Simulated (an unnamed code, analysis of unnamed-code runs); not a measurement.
# Charge state −2 of C_i (7-fold void) in MgB2C2 (Pnnm), part 2 of 2

Aim: the structure, spin and electronic states of C_i (7-fold void) in MgB2C2 (Pnnm) with charge −2. The model is a cell of 60 host atoms with 1 C put in.

unnamed code; plane-wave PAW DFT, PBEsol; relaxation and single points of a defect supercell at fixed charge in a uniform background.

So far. Step 2 (Relaxation, PBEsol): Among the atoms that came to bonding distance: B10–C61 1.61 Å (from 2.42); C13–C61 1.56 Å (from 2.12); B30–C61 1.61 Å (from 2.41).

### Step 3. Single point on the relaxed structure

Level of this step: plane-wave PAW DFT, PBEsol; single point of a charged defect supercell on the structure relaxed with PBEsol; PAW set soft_1 (unnamed code).

This run also reports how far each state near the gap is spread.

File qm2.point/input.yaml:

```yaml
crystal:
  checkpoint: "../qm2.relax_smeared.run"
  host: checkpoint
total_charge: -2
basis:
  ecutwfc: 420
  xc_grid: 2
hamiltonian:
  xc: pbesol
  pseudopotentials: { kind: paw, paw: { folder: soft_1 }, xc_functional: pbe }
kpoints:
  mp_grid: { grid: [1, 1, 1] }
scf:
  occupations: { method: fermi_dirac, width: 0.01 }
  max_iter: 100
output:
  forces: true
  eigenvalues: true
  charged_corrections:
    epsilon: [10.49, 6.47, 9.36]
    static_epsilon: [15.97, 10.3, 13.23]
    defect_position: [0.769781, 0.184633, 0.167734]
  eigenstates: { localisation: true }
  populations: true
  band_densities: [{ bands: [v1, v1] }, { bands: [c1, c1] }]
  write_density: true
  write_potential: true
  volumetric_format: npy
  elf: true
checkpoint:
  read: "../qm2.relax_smeared.run"
  write: "../qm2.point.run"
  compress: false
  write_wavefunctions: false
  write_every: 100000
```

On the command line:

```console
dft run input.yaml --threads 4 --pin off --max-ram 7536MiB --backend cpu --events-out ev --progress --plain --runs-dir out
```

Numbers of over 12 decimals in the logs are rounded to 6 here.

Output:

```text
[...]
Warning: the atoms were moved onto the symmetric positions of the space group found under crystal.symmetry.tolerance 1.0e-5 (fractional; [...]
Warning: checkpoint.read: the run can stay near the saved state's solution: 45 site(s) moved relative to the saved geometry (max |Δs| = 7.692e-6 fractional); [...]
crystal.checkpoint: the structure is that of <dir>, a `relax` run, at its step 18: its result, under pbesol at a charge of -2 e; 61 atoms read, 0 with a starting moment; crystal.structure_sha256 for this input is
[...]
Crystal: 61 atoms, lattice volume = 549.435 Å³
Basis set: ecut = 420 eV, 10723 PW (Γ), exchange–correlation on 120×120×120 points (8 copies of the dense FFT grid, shifted against one another)
Bands: 208, of which v1, the nominal top of the filled ones, is band 147 counted from 1 (146 counted from 0)
Symmetry: 2 space group operations
[...]
k-points: 1
[...]
SCF iter   1: F=—  HF=-32763.571905 eV  |F-HF|=—  |Δ(HF+E_count)|=         —  Δρ=9.85e-7  dr2=3.83e-9  ethr=9.66e-8  ⟨swp⟩=5.0  Hψ=1702  notcnv=0
eigensolver tolerance schedule: the retry pair's looser diagonalisation over-reported the residual by 74106.37 of it (diagonalisation noise at an unbounded share of the residual, at the tolerance the schedule requests for it); [...]
[...]
SCF iter   2: F=—  HF=-32763.571961 eV  |F-HF|=—  |Δ(HF+E_count)|=   5.58e-5  Δρ=4.78e-7  dr2=8.40e-10  ethr=1.30e-12  ⟨swp⟩=4.0  Hψ=596  notcnv=0
[...]
SCF iter   7: F=-32763.571961 eV  HF=-32763.571961 eV  |F-HF|=2.18e-11  |Δ(HF+E_count)|=  7.28e-12  Δρ=1.05e-7  dr2=4.38e-11  ethr=1.00e-12  ⟨swp⟩=4.0  Hψ=744  notcnv=0
SCF 1 converged in 7 iterations: F = -32763.571961 eV  dr2 = 4.38e-11
[...]
SCF converged after 7 iterations
Free energy (F): -32763.571961 eV
[...]
Internal energy: -32763.571961 eV  (E = F + TS)
E sigma→0 (E₀):  -32763.571961 eV
Fermi energy:    9.117261 eV
[...]
--- Forces (eV/Å), atoms counted from 1 ---
  atom   1  Mg     0.00285284     0.00169345    -0.00000000
  atom   2  Mg     0.00034712    -0.00124987    -0.00000000
  atom   3  Mg     0.00004603     0.00042543     0.00043853
  [... 2 atoms left out ...]
  atom   6  B      0.00178966    -0.00108662    -0.00000000
  [... 5 atoms left out ...]
  atom  12  B     -0.00146559     0.00047043    -0.00068065
  [... 2 atoms left out ...]
  atom  15  C      0.00126436     0.00064867    -0.00000000
  [... 2 atoms left out ...]
  atom  18  C      0.00146735     0.00120965     0.00085718
  [... 4 atoms left out ...]
  atom  23  Mg     0.00004603     0.00042543    -0.00043853
  [... 6 atoms left out ...]
  atom  30  B      0.00273903    -0.00321639     0.00183591
  [... 1 atom left out ...]
  atom  32  B     -0.00146559     0.00047043     0.00068065
  [... 5 atoms left out ...]
  atom  38  C      0.00146735     0.00120965    -0.00085718
  [... 22 atoms left out ...]
  atom  61  C     -0.00422056     0.00383737     0.00000000
  max |Σ_I F_I| component: 1.09e-6 eV/Å
[...]
F Makov-Payne    = n/a  (the rows are of the electrons' constant alone; dft place-levels tells what screens the charge)
[...]
--- Band table (eV) ---
[...]
--- Löwdin populations: 61 sites ---
  site symbol       q [e]
     0     Mg      8.3418
     1     Mg      8.3188
     2     Mg      8.3363
  [... 2 atoms left out ...]
     5      B      3.1619
  [... 5 atoms left out ...]
    11      B      3.1762
  [... 2 atoms left out ...]
    14      C      4.6189
  [... 2 atoms left out ...]
    17      C      4.6517
  [... 4 atoms left out ...]
    22     Mg      8.3363
  [... 6 atoms left out ...]
    29      B      3.2030
  [... 1 atom left out ...]
    31      B      3.1762
  [... 5 atoms left out ...]
    37      C      4.6517
  [... 22 atoms left out ...]
    60      C      4.5984
  spilling = 0.005325 (of n_electrons = 294.000000)
--- Band densities, each state counted as filled ---
  window                                       electrons  max residual (eV)  cut levels
  bands: [v1, v1]                               2.000000             1.1e-9           0
  bands: [c1, c1]                               2.000000             6.5e-7           0
```

Wall time 5 s (4 threads of Arm Neoverse V2, shared host); peak memory 0.68 GiB; 18 s of CPU time.

The column dr2 measures how far the density is from self-consistency, as an energy; F and HF (Harris–Foulkes) agree once it is small.

From eigenstates.tsv, first k-point; energies on the run's zero. The participation number counts the atoms that a state is spread over, of 61; bands count from 0.

```csv
spin,band,energy (eV),occupation,participation,largest share on,share
both,141,7.280,2.00,24.4,C61,0.12
both,142,7.685,2.00,34.8,C17,0.04
both,143,7.789,2.00,34.9,C59,0.05
both,144,8.249,2.00,45.1,C60,0.03
both,145,8.350,2.00,18.8,C13,0.15
both,146,8.451,2.00,20.5,C13,0.12
both,147,9.784,0.00,30.8,B52,0.08
both,148,9.897,0.00,25.5,B11,0.07
both,149,10.333,0.00,31.2,B6,0.09
both,150,10.807,0.00,45.6,B49,0.06
both,151,10.893,0.00,23.0,B9,0.10
```

Under PBEsol at the zone centre alone, the highest filled state is spread over 20 of 61 atoms, and the lowest empty one, 1.33 eV above it, is spread over 31 of 61 atoms.

Löwdin populations of the atoms near the centre, and their excess over far atoms of the same element, which can also hold differences between inequivalent host sites (the log counts sites from 0):

```csv
atom,distance from the centre (Å),electrons,excess
C61,1.35,4.598,-0.036
C15,2.16,4.619,-0.016
B32,2.18,3.176,-0.029
B6,2.18,3.162,-0.043
B12,2.19,3.176,-0.029
C38,2.35,4.652,0.017
C18,2.36,4.652,0.017
Mg23,2.37,8.336,0.010
```

Smooth density of the highest filled band in the ab plane at fractional z = 0.168, through the centre, with atoms of Mg and B and C within 0.45 Å of it.

Values in Å⁻³, 13 rows by 16 columns, each cell a mean:
```
0.00 0.00 0.01 0.01 0.00 0.00 0.00 0.00 0.00 0.00 0.00 0.00 0.00 0.00 0.00 0.00
0.04 0.01 0.00 0.00 0.00 0.00 0.01 0.01 0.00 0.00 0.00 0.00 0.00 0.00 0.01 0.05
0.08 0.02 0.01 0.00 0.00 0.00 0.01 0.04 0.02 0.00 0.00 0.00 0.00 0.00 0.01 0.05
0.07 0.01 0.00 0.00 0.00 0.00 0.00 0.02 0.03 0.02 0.01 0.01 0.00 0.00 0.01 0.06
0.02 0.01 0.00 0.00 0.00 0.00 0.00 0.01 0.04 0.04 0.04 0.03 0.01 0.00 0.00 0.02
0.00 0.00 0.00 0.00 0.00 0.00 0.00 0.00 0.00 0.00 0.01 0.02 0.00 0.00 0.00 0.01
0.00 0.00 0.00 0.00 0.00 0.00 0.00 0.00 0.00 0.00 0.01 0.03 0.01 0.00 0.00 0.01
0.07 0.02 0.00 0.00 0.00 0.00 0.00 0.00 0.00 0.00 0.00 0.00 0.00 0.00 0.01 0.05
0.26 0.10 0.00 0.00 0.00 0.00 0.00 0.01 0.02 0.01 0.00 0.00 0.01 0.03 0.02 0.06
0.06 0.13 0.05 0.01 0.00 0.00 0.00 0.02 0.02 0.00 0.00 0.00 0.01 0.09 0.18 0.03
0.02 0.10 0.16 0.08 0.02 0.00 0.00 0.01 0.01 0.00 0.00 0.00 0.00 0.01 0.07 0.10
0.06 0.02 0.04 0.07 0.02 0.00 0.00 0.00 0.00 0.00 0.00 0.00 0.00 0.00 0.04 0.12
0.03 0.03 0.03 0.04 0.01 0.00 0.00 0.00 0.00 0.00 0.00 0.00 0.00 0.00 0.01 0.02
```
Columns run along a (8.5 Å), rows up along b (8.5 Å). Atoms in or near the plane, at fractional coordinates: Mg at (0.98, 0.53), Mg at (0.50, 0.99), B at (0.30, 0.43), B at (0.80, 0.92), B at (0.19, 0.09), B at (0.68, 0.58), C at (0.06, 0.27), C at (0.49, 0.72), C at (0.49, 0.28), C at (0.99, 0.78), C at (0.92, 0.20).

Smooth density of the lowest empty band in the ab plane at fractional z = 0.168, through the centre, with atoms of Mg and B and C within 0.45 Å of it.

Ten steps, logarithmic in the rise over the least value, from '_' (-0.03 × 1e-2 Å⁻³) to '@' (4.53 × 1e-2 Å⁻³), each cell a mean:
```
........--::..::::::....--====++**++++@@@@##++::
::::::....::::::......::::::++**##%%%%%%@@%%++::
--==--::....::::::::::--::..==**##@@@@%%****++..
****++--............::====::::++**%%%%%%++==++--
##%%**==::......::--::==**==..--++**####++::++++
**##**==--::::::==**##**%%##==::==++****==::==**
==--==--::....::==**@@@@%%%%**::==++**++==::::++
==::............--++%%%%**##**--==******++--..--
----::::::::::....--++**====**++++######**==::::
::::::::----====::..::--::--**##**%%%%##**++--__
__........--++**++--::....--++####++##**++==::..
------====--++####**==::..::==****==--====--..--
..====++**##**##%%##++--::::--++++++--::......::
::--==**##%%@@##%%##++--....::--==++++==--......
::::--++**%%@@%%++**++::..::....--====++==::....
==::..::==**####==--==::++++--....--==++==--..--
**++++--::==++++--..++++####++--..::--++++--::==
++**%%##--::------..==++**##**==....--++**++==++
++++%%%%++..::--::..::----++++--....::==******##
**--##%%**..------::..::::........::----====**%%
**--**%%**--++++==--..::::::::::::--====--::==##
==::==##****##****==::..::::::----==++++==--::==
::..::++++++####**++==..::....::--++******==::..
......----::==++++====::::__::::::--**%%##**--..
```
Columns run along a (8.5 Å), rows up along b (8.5 Å). Atoms in or near the plane, at fractional coordinates: Mg at (0.98, 0.53), Mg at (0.50, 0.99), B at (0.30, 0.43), B at (0.80, 0.92), B at (0.19, 0.09), B at (0.68, 0.58), C at (0.06, 0.27), C at (0.49, 0.72), C at (0.49, 0.28), C at (0.99, 0.78), C at (0.92, 0.20).

ELF in the ab plane at fractional z = 0.168, through the centre, with atoms of Mg and B and C within 0.45 Å of it. It is the smooth field of the valence electrons, not physical close to the nuclei.

Values, 13 rows by 16 columns, each cell a mean:
```
0.29 0.19 0.21 0.26 0.22 0.13 0.06 0.20 0.25 0.19 0.22 0.44 0.13 0.19 0.54 0.44
0.68 0.44 0.12 0.04 0.04 0.07 0.20 0.31 0.22 0.09 0.14 0.37 0.20 0.37 0.87 0.79
0.31 0.65 0.34 0.04 0.04 0.24 0.58 0.61 0.63 0.51 0.20 0.13 0.25 0.60 0.82 0.40
0.52 0.62 0.34 0.05 0.03 0.27 0.63 0.32 0.26 0.79 0.62 0.28 0.13 0.23 0.55 0.64
0.40 0.33 0.11 0.04 0.04 0.11 0.45 0.66 0.70 0.89 0.56 0.28 0.39 0.13 0.10 0.26
0.22 0.06 0.08 0.17 0.23 0.20 0.21 0.42 0.62 0.68 0.24 0.07 0.42 0.24 0.20 0.24
0.27 0.09 0.20 0.42 0.26 0.25 0.40 0.35 0.31 0.35 0.36 0.33 0.34 0.19 0.08 0.22
0.42 0.32 0.18 0.35 0.11 0.17 0.73 0.73 0.59 0.33 0.14 0.12 0.09 0.06 0.08 0.30
0.63 0.72 0.53 0.17 0.25 0.61 0.90 0.64 0.59 0.61 0.22 0.05 0.15 0.29 0.29 0.48
0.38 0.30 0.77 0.47 0.13 0.37 0.71 0.41 0.24 0.64 0.36 0.07 0.39 0.69 0.48 0.58
0.61 0.73 0.89 0.72 0.31 0.12 0.33 0.60 0.63 0.55 0.24 0.05 0.20 0.69 0.42 0.30
0.70 0.51 0.29 0.13 0.33 0.26 0.06 0.15 0.20 0.15 0.06 0.06 0.07 0.33 0.77 0.84
0.58 0.45 0.36 0.24 0.37 0.32 0.12 0.28 0.23 0.08 0.14 0.29 0.30 0.22 0.29 0.51
```
Columns run along a (8.5 Å), rows up along b (8.5 Å). Atoms in or near the plane, at fractional coordinates: Mg at (0.98, 0.53), Mg at (0.50, 0.99), B at (0.30, 0.43), B at (0.80, 0.92), B at (0.19, 0.09), B at (0.68, 0.58), C at (0.06, 0.27), C at (0.49, 0.72), C at (0.49, 0.28), C at (0.99, 0.78), C at (0.92, 0.20).

From the caveats of place-levels on the PBEsol run of this state at the zone centre alone, each cut to its opening words:

- charge −2: it parts from the run at its places by a charge that spreads by about 2.5 Å along one vector (1.3 Å or more is wide), by its potential at epsilon [10.49, 6.47, [...]
- charge −2: its only k-point is the zone centre, where a defect's energies can be off by tenths of an eV or more
- charge −2: its alignment with the host at atomic sites is doubtful: a part of the defect, C at [0.0593, 0.2731, 0.1669], stands 2.86 Å off the defect's place or the [...]
- charge −2: its displacements don't fall off away from the defect: farther atoms stand 0.065 Å off the host's places

### Step 4. What came out

```json
{"charge": "−2", "total moment": "none, the run has no spin polarisation", "energy gained in the first finished relaxation of this state as set up": "5.92 eV, from the start as set up", "largest displacement from the places given at the start": "1.35 Å", "neighbours of C61": "C 1.56, B 1.61, B 1.61, Mg 2.10, Mg 2.10, B 2.12 Å", "highest filled state at the first k-point": "spread over 20 of 61 atoms", "lowest empty state at the first k-point": "1.33 eV above it, spread over 31 of 61 atoms"}
```

In words: At charge −2 the cell relaxes by 5.92 eV from its start (a figure that depends in part on that start) in its first finished relaxation; after the last one (PBEsol) atoms stand up to 1.35 Å from the places given at the start; at the first k-point the highest filled state is spread over 20 of 61 atoms and the lowest empty one lies 1.33 eV above it. place-levels (PBEsol) holds charge −2 at 0 μB, and puts (−1/−2) at 0.66 eV above the valence top, with a gap of 1.25 eV. The energy fell by 5.921 eV from the randomly displaced start; against the sites as typed, C61 ends farthest off, by 1.35 Å, once the mean shift is taken out. C61 ends 1.35 Å from where it was put, so the defect's name tells the start alone. Against a neutral run at the same places, place-levels reads the difference in charge as wide (2.54 Å where it is widest against the cell, wide from 1.34 Å); the carrier so read can be that of either run. Keep in mind: sampling at the zone centre alone can move energies of charged and open-shell states by tenths of an eV or more in cells of this size; the images are only 8.3 Å apart; PBEsol makes the gap too small and tends to spread out bound carriers.

[Logs are printed without paths, hosts, clocks, repeated set-up lines and the standing remarks that a program may print on its own settings, such as how far it seeks lower states.]

[Hosts, paths, dates, database ids (printed as entryN), source tags and the programs' standing remarks are cut or masked in the printed files.]

[A defect's name tells the site on which it was built; relaxed atoms can leave that site.]

[For some hosts the program warned that the k-mesh of the response run may be too coarse for force constants and the static dielectric constant; such warnings are not shown here.]
